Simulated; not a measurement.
**O_i (void) (−2) in a 128-atom cell of C (Fd-3m)**

Aim: the structure, spin and electronic states of O_i (void) in C (Fd-3m) with charge −2. The model is a cell of 128 host atoms with 1 O put in.

Program: an electronic-structure code. Level of theory: plane-wave PAW DFT, PBEsol; relaxation and single points of a defect supercell at fixed charge in a uniform background. Results are calculated unless marked as measured.

### Step 1. The structure

The cell holds 129 atoms: 128 C and 1 O. Its edges and angles: a = 10.052 Å, b = 10.052 Å, c = 10.052 Å, α = 60.0°, β = 60.0°, γ = 60.0°. It derives from C (space group Fd-3m). Nearest the centre at fractional (0.188, 0.688, 0.688): O129 at 0.00 Å, C61 at 1.54 Å, C55 at 1.54 Å, C31 at 1.54 Å, C63 at 1.54 Å, C54 at 1.78 Å, C56 at 1.78 Å, C62 at 1.78 Å. The cell carries charge −2.

The host's dielectric constants go in as inputs: 5.87 for the electrons alone, 5.87 with the ions, from a response run on this crystal (DFPT, PBEsol) at that run's own cell.

The cell's shortest repeat is 10.1 Å.

The total moment is held at 2 μB.

### Step 2. Geometry, PBEsol

Each atom starts 0.05 Å or so off its site in a random direction: a symmetric start keeps its symmetry, and would miss off-centre moves and Jahn–Teller distortions. Forces are taken at one point at (¼, ¼, ¼). The cell holds 2 electrons more than the neutral one, with a uniform background that keeps it neutral on the whole. The moment is locked at 2 μB to get this spin state; other moments, where tried, are runs of their own.

File qm2_M2.relax/input.yaml:

```yaml
crystal:
  lattice:
    - [0.0, 1.77688093, 1.77688093]
    - [1.77688093, 0.0, 1.77688093]
    - [1.77688093, 1.77688093, 0.0]
  atoms:
    - { symbol: C, position: [0.0, 0.0, 0.0] }
    - { symbol: C, position: [0.25, 0.25, 0.25] }
  supercell: [4, 4, 4]
  defects: [{ interstitial: { symbol: O, position: [0.1875, 0.6875, 0.6875] } }]
total_charge: -2
basis:
  ecutwfc: 420
  xc_grid: 2
hamiltonian:
  xc: pbesol
  pseudopotentials: { kind: paw, paw: { folder: soft_1 }, xc_functional: pbe }
kpoints:
  mp_grid: { grid: [1, 1, 1], shift: [0.25, 0.25, 0.25] }
magnetization:
  spin_polarized: true
  initial_magnetization: 2
  spin_locking: { lock_magnetization: hard }
scf:
  occupations: { method: fixed }
  max_iter: 100
output:
  forces: true
  charged_corrections: { epsilon: 5.87, static_epsilon: 5.87 }
relax:
  f_tol: 0.02
  max_steps: 80
  random_displacement: { amplitude: 0.05, seed: 354 }
checkpoint:
  write: "../qm2_M2.relax.run"
  compress: false
  write_wavefunctions: true
  write_every: 100000
```

Run with:

```
dft run input.yaml --threads 4 --pin off --max-ram 7536MiB --backend cpu --events-out ev --progress --plain --runs-dir out
```

Numbers of over 12 decimals in the logs are rounded to 6 here.

The program printed:

```text
[... repeated set-up lines and file paths are left out, and long positions are rounded to six places ...]
Engine: dft, aarch64-unknown-linux-gnu
Pseudopotentials: kind: paw
Pseudopotential: C, paw, valence charge 4, recommended cutoff 420 eV (normal), soft_1/C.paw
Pseudopotential: O, paw, valence charge 6, recommended cutoff 420 eV (normal), soft_1/O.paw
Functional definition: PBEsol
  exchange = pbesol_x
  correlation = pbesol_c
Crystal: 129 atoms, lattice volume = 718.100 Å³
Basis set: ecut = 420 eV, 14163 PW (Γ), exchange–correlation on 144×144×144 points (8 copies of the dense FFT grid, shifted against one another)
Bands: 390, of which v1, the nominal top of the filled ones, is band 260 counted from 1 (259 counted from 0)
Symmetry: 1 space group operations
k-points: 1
Non-local potential: C, projectors of the file, l = 0: 2, l = 1: 2, l = 2: 1
Non-local potential: O, projectors of the file, l = 0: 2, l = 1: 2, l = 2: 1
PAW form: soft (Blöchl's): semilocal exchange-correlation on the pseudo side does not see the compensation charge
PAW frozen core: C, regenerated for the run's functional, and the local potential with it (the file was generated under x = pbe(κ = 0.804, μ = 0.219515), c = pbe(β = 0.066725))
PAW frozen core: O, regenerated for the run's functional, and the local potential with it (the file was generated under x = pbe(κ = 0.804, μ = 0.219515), c = pbe(β = 0.066725))
PAW one-centre angular grid: C, 110 points (default); XC on 64 Gauss nodes
PAW one-centre angular grid: O, 110 points (default); XC on 64 Gauss nodes
Initial density: superposition of atomic densities (chi_scale 0.1, normalization cell, long waves kept (reshape's long-wave potential 0.43 eV rms))
Starting moments: Σ|m| = 2 μB on 129 of 129 sites
Initial wavefunctions: pseudopotential atomic-orbital guess
Functional: x = pbesol(κ = 0.804, μ = 0.123457), c = pbesol(β = 0.046)
SCF iter   1: F=—  HF=-32105.944779 eV  |F-HF|=—  |Δ(HF+E_count)|=         —  Δρ=7.26e-2 (↑7.04e-2 ↓7.26e-2)  dr2=1.15e2  dr2_m=2.86e-1  M=2.000 μB ∫|m|=2.000 μB  β_m=0.30  ethr=3.10e-3  ⟨swp⟩=4.0  Hψ=2648  notcnv=0  defer=242
preconditioner: auto → Resta (q_TF=auto, 2.585 Å⁻¹)  ε∞=4.4  [insulator: Δε(μ)=0.009 eV  Ē_g=17.214 eV  n_scr=180 (ndim 8)  ℏωp=31.6 eV  f_vac=0.000  ε∞_Penn≈4.4]
spin=Collinear: Resta preconditioning applied to the charge; magnetization (m = ρ↑ − ρ↓) channel mixes plain (no charge-response kernel on spin).
SCF iter   2: F=—  HF=-32086.067470 eV  |F-HF|=—  |Δ(HF+E_count)|=    1.99e1  Δρ=5.17e-2 (↑5.17e-2 ↓5.17e-2)  dr2=5.38e1  dr2_m=2.30e-1  M=2.000 μB ∫|m|=2.001 μB  β_m=0.62  ethr=3.10e-3  ⟨swp⟩=4.0  Hψ=1335  notcnv=0  defer=248
SCF iter   3: F=—  HF=-32068.984228 eV  |F-HF|=—  |Δ(HF+E_count)|=    1.71e1  Δρ=2.72e-2 (↑2.57e-2 ↓2.72e-2)  dr2=2.30e1  dr2_m=1.34e-1  M=2.000 μB ∫|m|=2.030 μB  β_m=0.52  ethr=3.10e-3  ⟨swp⟩=3.5  Hψ=1351  notcnv=0  defer=248
SCF iter   4: F=—  HF=-32065.441047 eV  |F-HF|=—  |Δ(HF+E_count)|=    3.54e0  Δρ=3.75e-3 (↑3.75e-3 ↓3.67e-3)  dr2=2.10e-1  dr2_m=3.90e-3  M=2.000 μB ∫|m|=2.037 μB  β_m=0.75  ethr=3.10e-3  ⟨swp⟩=3.5  Hψ=1341  notcnv=0  defer=245
SCF iter   5: F=—  HF=-32065.562371 eV  |F-HF|=—  |Δ(HF+E_count)|=   1.21e-1  Δρ=1.31e-3 (↑1.31e-3 ↓1.10e-3)  dr2=3.12e-2  dr2_m=3.93e-4  M=2.000 μB ∫|m|=2.049 μB  β_m=0.73  ethr=4.03e-5  ⟨swp⟩=3.0  Hψ=1324  notcnv=0  defer=256
SCF iter   6: F=—  HF=-32065.562927 eV  |F-HF|=—  |Δ(HF+E_count)|=   5.56e-4  Δρ=3.31e-4 (↑3.09e-4 ↓3.31e-4)  dr2=1.11e-3  dr2_m=1.20e-4  M=2.000 μB ∫|m|=2.051 μB  β_m=0.79  ethr=6.00e-6  ⟨swp⟩=3.0  Hψ=1070  notcnv=0  defer=256
SCF iter   7: F=—  HF=-32065.563339 eV  |F-HF|=—  |Δ(HF+E_count)|=   4.12e-4  Δρ=8.25e-5 (↑8.25e-5 ↓6.86e-5)  dr2=1.04e-4  dr2_m=9.75e-6  M=2.000 μB ∫|m|=2.053 μB  β_m=0.82  ethr=2.14e-7  ⟨swp⟩=2.0  Hψ=1057  notcnv=0  defer=256
SCF iter   8: F=—  HF=-32065.563382 eV  |F-HF|=—  |Δ(HF+E_count)|=   4.26e-5  Δρ=7.18e-5 (↑2.73e-5 ↓7.18e-5)  dr2=3.15e-5  dr2_m=9.82e-6  M=2.000 μB ∫|m|=2.053 μB  β_m=0.82  ethr=1.99e-8  ⟨swp⟩=2.5  Hψ=1060  notcnv=0  defer=256
SCF iter   9: F=—  HF=-32065.563384 eV  |F-HF|=—  |Δ(HF+E_count)|=   2.17e-6  Δρ=2.49e-5 (↑8.53e-6 ↓2.49e-5)  dr2=2.06e-6  dr2_m=1.30e-6  M=2.000 μB ∫|m|=2.053 μB  β_m=0.91  ethr=1.92e-9  ⟨swp⟩=4.0  Hψ=1853  notcnv=0
SCF iter  10: F=—  HF=-32065.563385 eV  |F-HF|=—  |Δ(HF+E_count)|=   6.56e-7  Δρ=1.60e-5 (↑3.04e-6 ↓1.60e-5)  dr2=1.23e-6  dr2_m=4.59e-7  M=2.000 μB ∫|m|=2.053 μB  β_m=0.95  ethr=3.95e-10  ⟨swp⟩=3.5  Hψ=1728  notcnv=0
SCF iter  11: F=-32065.563385 eV  HF=-32065.563385 eV  |F-HF|=2.19e-8  |Δ(HF+E_count)|=   1.82e-8  Δρ=1.89e-6 (↑1.35e-6 ↓1.89e-6)  dr2=3.91e-8  dr2_m=6.34e-9  M=2.000 μB ∫|m|=2.053 μB  ethr=2.37e-10  ⟨swp⟩=3.5  Hψ=1591  notcnv=0
SCF 1 converged in 11 iterations: F = -32065.563385 eV  dr2 = 3.91e-8
  greatest PAW one-centre occupation: 0.931 electrons in one spin orbital (limit 2), on the O atom at site 128 (counted from 0), in its partial waves of l = 0
relax step   1: F+E_penalty+E_count = -32065.56338454 eV  Δ(F+E_penalty+E_count) = +0.000e0 eV  max|allowed force component| = 7.503e0 eV/Å  Δτ_max = 0.0000 Å  (11 SCF iters, dr2 threshold 1.00e-5 eV, accepted)
[... the SCF cycles and remarks between the steps are left out from here to the last step ...]
relax step   2: F+E_penalty+E_count = -32073.86372593 eV  Δ(F+E_penalty+E_count) = -8.300e0 eV  max|allowed force component| = 3.926e0 eV/Å  Δτ_max = 0.0973 Å  (7 SCF iters, dr2 threshold 1.00e-4 eV, accepted)
relax step   3: F+E_penalty+E_count = -32075.99333902 eV  Δ(F+E_penalty+E_count) = -2.130e0 eV  max|allowed force component| = 1.163e0 eV/Å  Δτ_max = 0.0829 Å  (7 SCF iters, dr2 threshold 1.00e-4 eV, accepted)
relax step   4: F+E_penalty+E_count = -32076.12443285 eV  Δ(F+E_penalty+E_count) = -1.311e-1 eV  max|allowed force component| = 1.894e0 eV/Å  Δτ_max = 0.0250 Å  (6 SCF iters, dr2 threshold 1.00e-4 eV, accepted)
relax step   5: F+E_penalty+E_count = -32076.36557940 eV  Δ(F+E_penalty+E_count) = -2.411e-1 eV  max|allowed force component| = 3.234e0 eV/Å  Δτ_max = 0.0904 Å  (7 SCF iters, dr2 threshold 1.00e-4 eV, accepted)
relax step   6: F+E_penalty+E_count = -32076.73978063 eV  Δ(F+E_penalty+E_count) = -3.742e-1 eV  max|allowed force component| = 5.668e0 eV/Å  Δτ_max = 0.1962 Å  (7 SCF iters, dr2 threshold 1.00e-4 eV, accepted)
relax step   7: F+E_penalty+E_count = -32078.78350881 eV  Δ(F+E_penalty+E_count) = -2.044e0 eV  max|allowed force component| = 7.761e0 eV/Å  Δτ_max = 0.1942 Å  (7 SCF iters, dr2 threshold 1.00e-4 eV, accepted)
[...]
relax step  14: F+E_penalty+E_count = -32084.56005353 eV  Δ(F+E_penalty+E_count) = -1.159e-3 eV  max|allowed force component| = 1.361e-1 eV/Å  Δτ_max = 0.0210 Å  (5 SCF iters, dr2 threshold 1.77e-6 eV, accepted)
relax step  15: F+E_penalty+E_count = -32084.56560086 eV  Δ(F+E_penalty+E_count) = -5.547e-3 eV  max|allowed force component| = 4.647e-2 eV/Å  Δτ_max = 0.0089 Å  (5 SCF iters, dr2 threshold 2.34e-6 eV, accepted)
relax step  16: F+E_penalty+E_count = -32084.56534499 eV  Δ(F+E_penalty+E_count) = +2.559e-4 eV  max|allowed force component| = 1.713e-1 eV/Å  Δτ_max = 0.0028 Å  (5 SCF iters, rejected (line search))
relax step  17: F+E_penalty+E_count = -32084.56556212 eV  Δ(F+E_penalty+E_count) = +3.874e-5 eV  max|allowed force component| = 3.773e-2 eV/Å  Δτ_max = 0.0013 Å  (5 SCF iters, rejected (line search))
relax step  18: F+E_penalty+E_count = -32084.56560087 eV  Δ(F+E_penalty+E_count) = -1.253e-8 eV  max|allowed force component| = 4.652e-2 eV/Å  Δτ_max = 0.0000 Å  (6 SCF iters, accepted)
relax step  19: F+E_penalty+E_count = -32084.56554585 eV  Δ(F+E_penalty+E_count) = +5.502e-5 eV  max|allowed force component| = 4.308e-2 eV/Å  Δτ_max = 0.0019 Å  (6 SCF iters, rejected (line search))
SCF iter   1: F=—  HF=-32084.566430 eV  |F-HF|=—  |Δ(HF+E_count)|=         —  Δρ=6.47e-5 (↑6.47e-5 ↓5.85e-5)  dr2=6.49e-5  dr2_m=2.31e-6  M=2.000 μB ∫|m|=2.019 μB  β_m=0.30  ethr=1.41e-7  ⟨swp⟩=5.0  Hψ=1478  notcnv=0  defer=252
SCF iter   2: F=—  HF=-32084.565701 eV  |F-HF|=—  |Δ(HF+E_count)|=   7.28e-4  Δρ=4.56e-5 (↑4.56e-5 ↓4.03e-5)  dr2=2.88e-5  dr2_m=1.33e-6  M=2.000 μB ∫|m|=2.019 μB  β_m=0.61  ethr=1.25e-8  ⟨swp⟩=1.0  Hψ=796  notcnv=0  defer=246
SCF iter   3: F=—  HF=-32084.565694 eV  |F-HF|=—  |Δ(HF+E_count)|=   7.29e-6  Δρ=7.71e-6 (↑7.71e-6 ↓5.75e-6)  dr2=5.47e-7  dr2_m=6.38e-8  M=2.000 μB ∫|m|=2.019 μB  β_m=0.62  ethr=5.54e-9  ⟨swp⟩=2.0  Hψ=1054  notcnv=0  defer=246
iter 4 did not close the SCF: its close was put off for a magnetic moment that had not settled (scf_convergence_deferred on its scf_iter line)
SCF iter   4: F=-32084.565694 eV  HF=-32084.565694 eV  |F-HF|=8.02e-9  |Δ(HF+E_count)|=   2.03e-8  Δρ=2.61e-6 (↑2.61e-6 ↓1.59e-6)  dr2=5.02e-8  dr2_m=1.00e-8  M=2.000 μB ∫|m|=2.019 μB  β_m=0.74  ethr=1.92e-11  ⟨swp⟩=4.0  Hψ=2079  notcnv=0
iter 5 did not close the SCF: its close was put off for a magnetic moment that had not settled (scf_convergence_deferred on its scf_iter line)
SCF iter   5: F=-32084.565694 eV  HF=-32084.565694 eV  |F-HF|=3.17e-10  |Δ(HF+E_count)|=   1.82e-8  Δρ=6.55e-7 (↑6.55e-7 ↓4.57e-7)  dr2=4.92e-9  dr2_m=5.33e-10  M=2.000 μB ∫|m|=2.019 μB  β_m=0.79  ethr=9.66e-12  ⟨swp⟩=1.0  Hψ=1842  notcnv=0
SCF iter   6: F=-32084.565694 eV  HF=-32084.565694 eV  |F-HF|=4.37e-11  |Δ(HF+E_count)|=   1.02e-9  Δρ=1.36e-7 (↑1.36e-7 ↓1.33e-7)  dr2=3.07e-10  dr2_m=7.05e-12  M=2.000 μB ∫|m|=2.019 μB  ethr=1.00e-12  ⟨swp⟩=1.0  Hψ=1842  notcnv=0
SCF 20 converged in 6 iterations: F = -32084.565694 eV  dr2 = 3.07e-10
relax step  20: F+E_penalty+E_count = -32084.56569421 eV  Δ(F+E_penalty+E_count) = -9.333e-5 eV  max|allowed force component| = 8.895e-3 eV/Å  Δτ_max = 0.0009 Å  (6 SCF iters, accepted)
NSCF: frozen V_eff on 1 k-points
the band table was solved once a step of the walk had ended and its energy, with any forces and stress, was formed, with the checks that follow a solve (3626 applications of the Hamiltonian). They found nothing against the state; [...]
SCF converged after 6 iterations
Stability checked in part: among states of this total moment the steps that led to this state did not find it unstable. No probe was made; neither looks for a lower state of another moment (fixed_total_moment; see scf.lower_state_search)
Magnetization: 2.0000 μB (261.0000 up, 259.0000 down)
Absolute magnetization: 2.0205 μB (∫|ρ↑−ρ↓|, with the PAW one-centre terms)
Spin contamination: 0.0003 ħ² per cell (⟨S²⟩ above its minimum at these occupations)
Per-site moments (μB) at R_I (Å): [(0.00464618, 0.632530), (0.00353048, 0.632775), (0.00357298, 0.633290), [... 126 left out ...]
Free energy (F): -32084.565694 eV
Harris-Foulkes:  -32084.565694 eV  (|F-HF|=4.37e-11)
Internal energy: -32084.565694 eV  (E = F + TS)
E sigma→0 (E₀):  -32084.565694 eV
Fermi energy:    17.975059 (↑ 18.027151, ↓ 13.475322) eV
--- Per-component energies (eV) ---
  E_band       = 2374.134109
  E_kinetic    = 11803.889116
  E_local      = -7388.819783  (includes V_loc(G=0)·N_el)
  E_nonlocal   = 3011.744863
  E_hartree    = 1833.731554
  E_xc         = -6182.584386
  E_vxc        = -7665.272628  (∫ρ·V_xc dr)
  E_paw        = -12464.834853  (= ΣΔE_a)
  E_vpaw       = -1054.873847  (= ΣTr[D̂ρ^β])
  E_aug_tail   = 0.003451  (compensation charges beyond the density's cutoff)
  E_ewald      = -22700.431807
  E_core_change = 2.736150  (= ΣΔE_core)
  E_smearing   = -0.000000  (= −TS)
  E_closure    = 0.000000  (closes the sum)
  E_deformation_potential = -43.891390  (in the stress; not in F)
  Σ components = -32084.565694   (vs F -32084.565694, Δ=0.00e0)
--- Forces (eV/Å), atoms counted from 1 ---
  atom   1  C      0.00087150    -0.00055885     0.00021911
  atom   2  C     -0.00040865     0.00064724    -0.00051946
  [... 27 atoms left out ...]
  atom  30  C     -0.00026685     0.00010050     0.00051313
  atom  31  C     -0.00040824     0.00072159    -0.00141652
  atom  32  C     -0.00122204     0.00086669     0.00203283
  [... 21 atoms left out ...]
  atom  54  C     -0.00100784     0.00344194    -0.00495798
  atom  55  C     -0.00823520    -0.00257640    -0.00172509
  atom  56  C      0.00466106     0.00362704    -0.00273046
  [... 4 atoms left out ...]
  atom  61  C      0.00325040    -0.00021470     0.00278537
  atom  62  C     -0.00257743    -0.00224629    -0.00018505
  atom  63  C      0.00107689    -0.00134080    -0.00406334
  [... 65 atoms left out ...]
  atom 129  O      0.00519043    -0.00082559     0.00889540
  max |Σ_I F_I| component: 8.01e-6 eV/Å
--- Charged-cell corrections in eV (Makov–Payne, q = -2.000 e, ε = 5.870) ---
  F (periodic)     = -32084.565694  (uncorrected; the corrections below are reported, never added to it)
  E_corr1          = +1.582420  (monopole, q²α_M/2εL)
  F Makov-Payne    = -32082.983275  (F + E_corr1; no measured alignment; for a localised charge, not one spread in a band: unchecked)
  no potential alignment in this run, which stands beside a crystal: run the host's input off dft write-host-input, and read the two finished runs by dft place-levels (neither reads a slab, a wire or a sheet, whose cell leaves a vacuum)
--- Band table (eV) ---
  k-point 0 ↑: bands = ["-11.1134", "-7.9496", "-7.1227", "-6.5841", [... 382 left out ...] "24.5505", "24.5582", "24.6274", "24.6370"]
  k-point 0 ↓: bands = ["-11.0867", "-7.9228", "-7.0940", "-6.5561", [... 382 left out ...] "24.5925", "24.5975", "24.6601", "24.6677"]
--- Relaxed structure (20 steps of the walk, 16 accepted, 0 SCFs on fresh bases) ---
  F+E_penalty+E_count = -32084.56569421 eV   max|allowed force component| = 8.895e-3 eV/Å
  atoms:
    - { symbol: C, position: [-0.001170, 0.001439, -0.000746] }
    - { symbol: C, position: [0.061457, 0.063436, 0.062296] }
    [... 27 atoms left out ...]
    - { symbol: C, position: [0.062446, 0.811583, 0.561980] }
    - { symbol: C, position: [0.002492, 0.746786, 0.749307] }
    - { symbol: C, position: [0.065669, 0.812969, 0.812903] }
    [... 21 atoms left out ...]
    - { symbol: C, position: [0.307961, 0.558290, 0.545351] }
    - { symbol: C, position: [0.231832, 0.483096, 0.734461] }
    - { symbol: C, position: [0.328663, 0.578473, 0.829759] }
    [... 4 atoms left out ...]
    - { symbol: C, position: [0.248506, 0.748076, 0.498468] }
    - { symbol: C, position: [0.312017, 0.814396, 0.564802] }
    - { symbol: C, position: [0.252573, 0.767470, 0.754622] }
    [... 65 atoms left out ...]
    - { symbol: O, position: [0.280402, 0.579806, 0.732914] }
```

The job ended after 10 min (4 threads of Arm Neoverse V1, shared host; peak memory 3.3 GiB).

Relaxation path:

```csv
step,energy less that of the first step (eV),largest force component (eV/Å)
1,0.0000,7.5026
2,-8.3003,3.9255
3,-10.4300,1.1630
4,-10.5610,1.8940
5,-10.8022,3.2340
6,-11.1764,5.6684
7,-13.2201,7.7613
8,-16.0435,7.4881
9,-18.6445,2.6106
10,-18.9464,0.9218
11,-18.8692,1.7145
12,-18.9782,0.3340
13,-18.9955,0.1186
14,-18.9967,0.1361
15,-19.0022,0.0465
16,-19.0020,0.1713
17,-19.0022,0.0377
18,-19.0022,0.0465
19,-19.0022,0.0431
20,-19.0023,0.0089
```

Relaxation steps 11, 16, 17, 19 were tried and not accepted.

The atoms that moved most (Å, from the sites as typed, ahead of the random displacement, the mean shift of all atoms taken out):

```csv
atom,dx,dy,dz,length
O129,-0.442,0.987,-0.104,1.086
C55,-0.230,-0.236,-0.249,0.413
C56,0.237,0.241,0.229,0.409
C54,-0.151,-0.150,-0.061,0.222
C63,0.158,0.055,0.143,0.220
C24,-0.047,-0.080,-0.108,0.142
C87,0.054,0.101,0.074,0.136
C53,-0.084,-0.100,-0.025,0.133
```

The largest force component ends at 0.0089 eV/Å, within the tolerance of 0.02 eV/Å. The energy fell by 19.00 eV, counted from the randomly displaced start.

Neighbours of O129 at the end:

| atom | distance (Å) |
| --- | --- |
| C55 | 1.279 |
| C56 | 1.279 |
| C54 | 1.872 |
| C63 | 1.873 |
| C87 | 2.112 |
| C24 | 2.113 |
| C61 | 2.178 |
| C62 | 2.178 |

Among the bonds that opened: C56–C55 1.54 to 2.36 Å.

Among the atoms that came to bonding distance: C56–O129 1.28 Å (from 1.78).

[end of part 1 of 2]

[Logs are printed without paths, hosts, clocks, repeated set-up lines and the standing remarks that a program may print on its own settings, such as how far it seeks lower states.]

[Hosts, paths, dates, database ids (printed as entryN), source tags and the programs' standing remarks are cut or masked in the printed files.]

[A defect's name tells the site on which it was built; relaxed atoms can leave that site.]

[For some hosts the program warned that the k-mesh of the response run may be too coarse for force constants and the static dielectric constant; such warnings are not shown here.]
